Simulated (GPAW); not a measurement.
**GaN: accuracy against cost in an optics calculation**

Aim: the local-field cutoff that the static response and the spectrum of GaN need.

Program: GPAW 26.7.0. Level of theory: DFT, PBE, plane-wave PAW (GPAW data sets), scalar-relativistic, RPA, optical limit. Results are calculated unless marked as measured.

## 1. Starting point

Symmetry: F-43m, No. 216, cubic system. Conventional cell: a = 4.507 Å, b = 4.507 Å, c = 4.507 Å, α = 90.00°, β = 90.00°, γ = 90.00°. Ga has 4 N at 1.95 Å nearest. N has 4 Ga at 1.95 Å nearest. Farther neighbours and most contacts between anions are not listed.

As a file:

```xyz
2
Lattice="0.0000 2.2535 2.2535 2.2535 0.0000 2.2535 2.2535 2.2535 0.0000" Properties=species:S:1:pos:R:3 pbc="T T T"
Ga    0.0000    0.0000    0.0000
N     1.1268    1.1268    1.1268
```

## 2. Spectrum

Transitions between filled and empty bands, summed over the zone, give the optical response, so mesh, band count and broadening shape it.

The size of the dielectric matrix is changed.

Contents of df.py:

```python
from gpaw.response.df import DielectricFunction

df = DielectricFunction('full.gpw', frequencies={'type': 'nonlinear', 'domega0': 0.03, 'omega2': 8},
                        ecut=20,
                        eta=0.12,
                        nbands=20,
                        txt='df.txt')
for direction in ['x']:
    df.get_dielectric_function(xc='RPA', direction=direction, filename=f'df_{direction}.csv')
```

Command:

```sh
$ OMP_NUM_THREADS=1 python df.py
```

The program printed:

```text
Using integrator: PointIntegrator
NonLinearFrequencyDescriptor(from 0.000 to 54.352 eV, 476 points)
Nonperiodic BCs:  [False False False]
Using integrator: PointIntegrator
NonLinearFrequencyDescriptor(from 0.000 to 54.352 eV, 476 points)
Nonperiodic BCs:  [False False False]

Calculating chi0 body with:
    Ground state adapter containing:
    Number of spins: 1
    Number of kpoints: 4096
    Number of irreducible kpoints: 145
    Number of completely occupied states: 4
    Number of partially occupied states: 4

    Linear response parametrization:
    q_c: [0.0, 0.0, 0.0]
[...]
Calculating chi0 optical extensions with:
    Ground state adapter containing:
    Number of spins: 1
    Number of kpoints: 4096
    Number of irreducible kpoints: 145
    Number of completely occupied states: 4
    Number of partially occupied states: 4

    Linear response parametrization:
    Number of frequency points: 476
    Planewave cutoff: 20.0
    Number of bands: 20
    Number of planewaves: 1
    Broadening (eta): 0.12
Integrating chi0 head and wings.

Symmetries of q_c:
    Direct symmetries (Uq -> q): 24
    Indirect symmetries (TUq -> q): 24
In total 48 allowed symmetries.

145 groups of equivalent kpoints. 96.4599609375% reduction.

Integral kind: spectral function wings
```

The job ended after 4.8 s (1 thread of Arm Neoverse V2, shared host; peak memory 0.2 GiB).

The Im ε, E ∥ x has structure finer than the step of the table below, so its rows give means over 0.5 eV, whole bins alone (the curve runs from 0 to 14.0 eV). Peaks (eV: height): 6.55: 8.48, 7.27: 8.61, 9.15: 7.82, 11.71: 6.38.

Values under the direct gap are tails of Lorentzian lines. Table of Im ε, E ∥ x by photon energy; means over each step:

photon energy (eV), Im ε, E ∥ x and a bar:
```
      0.5       0.02 
      1.0       0.06 
      1.5       0.24 #
      2.0       0.74 ###
      2.5       1.27 #####
      3.0       1.76 #######
      3.5       1.52 ######
      4.0       2.22 ########
      4.5       2.27 #########
      5.0       2.97 ###########
      5.5       3.92 ###############
      6.0       5.87 ######################
      6.5       7.61 #############################
      7.0       7.69 #############################
      7.5       7.87 ##############################
      8.0       5.47 #####################
      8.5       4.05 ###############
      9.0       6.40 ########################
      9.5       7.15 ###########################
     10.0       6.04 #######################
     10.5       4.99 ###################
     11.0       4.98 ###################
     11.5       6.22 ########################
     12.0       4.97 ###################
     12.5       3.67 ##############
     13.0       2.43 #########
     13.5       2.17 ########
```

## 3. Local-field cutoff

This series holds local fields. The dielectric matrix grows with this cutoff, and its cost grows faster.

Changes to df.py since step 2:

```diff
@@ -3,3 +3,3 @@
 df = DielectricFunction('full.gpw', frequencies={'type': 'nonlinear', 'domega0': 0.03, 'omega2': 8},
-                        ecut=20,
+                        ecut=35,
                         eta=0.12,
```

The other runs of the series differ from it in this setting alone.

| local-field cutoff | electronic dielectric constant ε∞, mean over x, y and z (by symmetry where fewer were run) | against the last (%) | main peak (eV) | curve against the last (%) | time | memory (GiB) |
| --- | --- | --- | --- | --- | --- | --- |
| 20 eV | 5.93 | +8.33 | 7.29 | 15.7 | 4.8 s | 0.2 |
| 35 eV | 5.733 | +4.73 | 6.54 | 8.0 | 4.8 s | 0.2 |
| 50 eV | 5.733 | +4.73 | 6.54 | 8.0 | 4.7 s | 0.2 |
| 90 eV | 5.527 | +0.97 | 7.50 | 1.6 | 5.6 s | 0.27 |
| 110 eV | 5.527 | +0.97 | 7.50 | 1.6 | 6.1 s | 0.27 |
| 140 eV | 5.521 | +0.87 | 7.50 | 1.4 | 6 s | 0.29 |
| 180 eV | 5.479 | +0.09 | 7.51 | 0.1 | 10 s | 0.6 |
| 230 eV | 5.474 | +0.00 | 7.51 | 0.0 | 14 s | 0.81 |

The curve's departure is the area between Im ε of a run and of the last, over the area under the last, as far as both reach. Times are for 1 thread of Arm Neoverse V2, shared host.

The Im ε has structure finer than the step of the table below, so its rows give means over 0.5 eV, whole bins alone (the curve runs from 0 to 14.0 eV). Peaks (eV: height): 20 eV 6.55: 8.48, 7.27: 8.61, 9.15: 7.82, 11.71: 6.38; 110 eV 7.50: 8.41, 9.22: 5.83, 11.87: 5.84; 230 eV 7.50: 8.43, 9.22: 5.77, 11.87: 5.89.

The runs together. The Im ε by photon energy; means over each step:

| photon energy (eV) | 20 eV | 110 eV | 230 eV |
| --- | --- | --- | --- |
| 0.5 | 0.0232 | 0.0214 | 0.0209 |
| 1.0 | 0.0588 | 0.0543 | 0.0532 |
| 1.5 | 0.237 | 0.223 | 0.219 |
| 2.0 | 0.744 | 0.698 | 0.684 |
| 2.5 | 1.27 | 1.19 | 1.16 |
| 3.0 | 1.76 | 1.62 | 1.58 |
| 3.5 | 1.52 | 1.39 | 1.35 |
| 4.0 | 2.22 | 2.00 | 1.93 |
| 4.5 | 2.27 | 2.02 | 1.95 |
| 5.0 | 2.97 | 2.57 | 2.46 |
| 5.5 | 3.92 | 3.37 | 3.24 |
| 6.0 | 5.87 | 5.12 | 4.94 |
| 6.5 | 7.61 | 6.70 | 6.54 |
| 7.0 | 7.69 | 7.09 | 6.98 |
| 7.5 | 7.87 | 7.83 | 7.84 |
| 8.0 | 5.47 | 5.47 | 5.52 |
| 8.5 | 4.05 | 3.77 | 3.79 |
| 9.0 | 6.40 | 4.79 | 4.72 |
| 9.5 | 7.15 | 5.63 | 5.61 |
| 10.0 | 6.04 | 5.10 | 5.14 |
| 10.5 | 4.99 | 4.17 | 4.22 |
| 11.0 | 4.98 | 3.94 | 3.97 |
| 11.5 | 6.22 | 5.05 | 5.07 |
| 12.0 | 4.97 | 5.27 | 5.32 |
| 12.5 | 3.67 | 4.23 | 4.28 |
| 13.0 | 2.43 | 3.03 | 3.05 |
| 13.5 | 2.17 | 2.53 | 2.55 |

From 90 eV on, the result stays within 1 % of the last run, at 40 % of its time. The whole curve is within 5 % from 90 eV on. The first run holds no local fields at all, since the cutoff lies under the shortest reciprocal vector.

## 4. What came out

```yaml
local_field_cutoff: 90 eV (5.527, 5.6 s)
```

What this shows: Settings that hold the static response within 1 %: local-field cutoff: 90 eV. The cheapest run is off by 8.3 %. For the whole curve within 5 %: local-field cutoff: 90 eV. The other settings weren't varied here. Convergence concerns the numerics only. Excitons and phonon-assisted transitions are missing; PBE gaps are as a rule too small, which pulls the onset down and ε∞ up. The sum runs over mesh points, so small or evenly spaced maxima can still be ripples of the mesh. The local-field cutoff is low, so local fields may not be converged.

[Machine, clock and banner lines and Python warnings are left out of the logs.]

[Logs are printed without paths, hosts, clocks, repeated set-up lines and the standing remarks that a program may print on its own settings, such as how far it seeks lower states.]

[Hosts, paths, dates, database ids (printed as entryN), source tags and the programs' standing remarks are cut or masked in the printed files.]
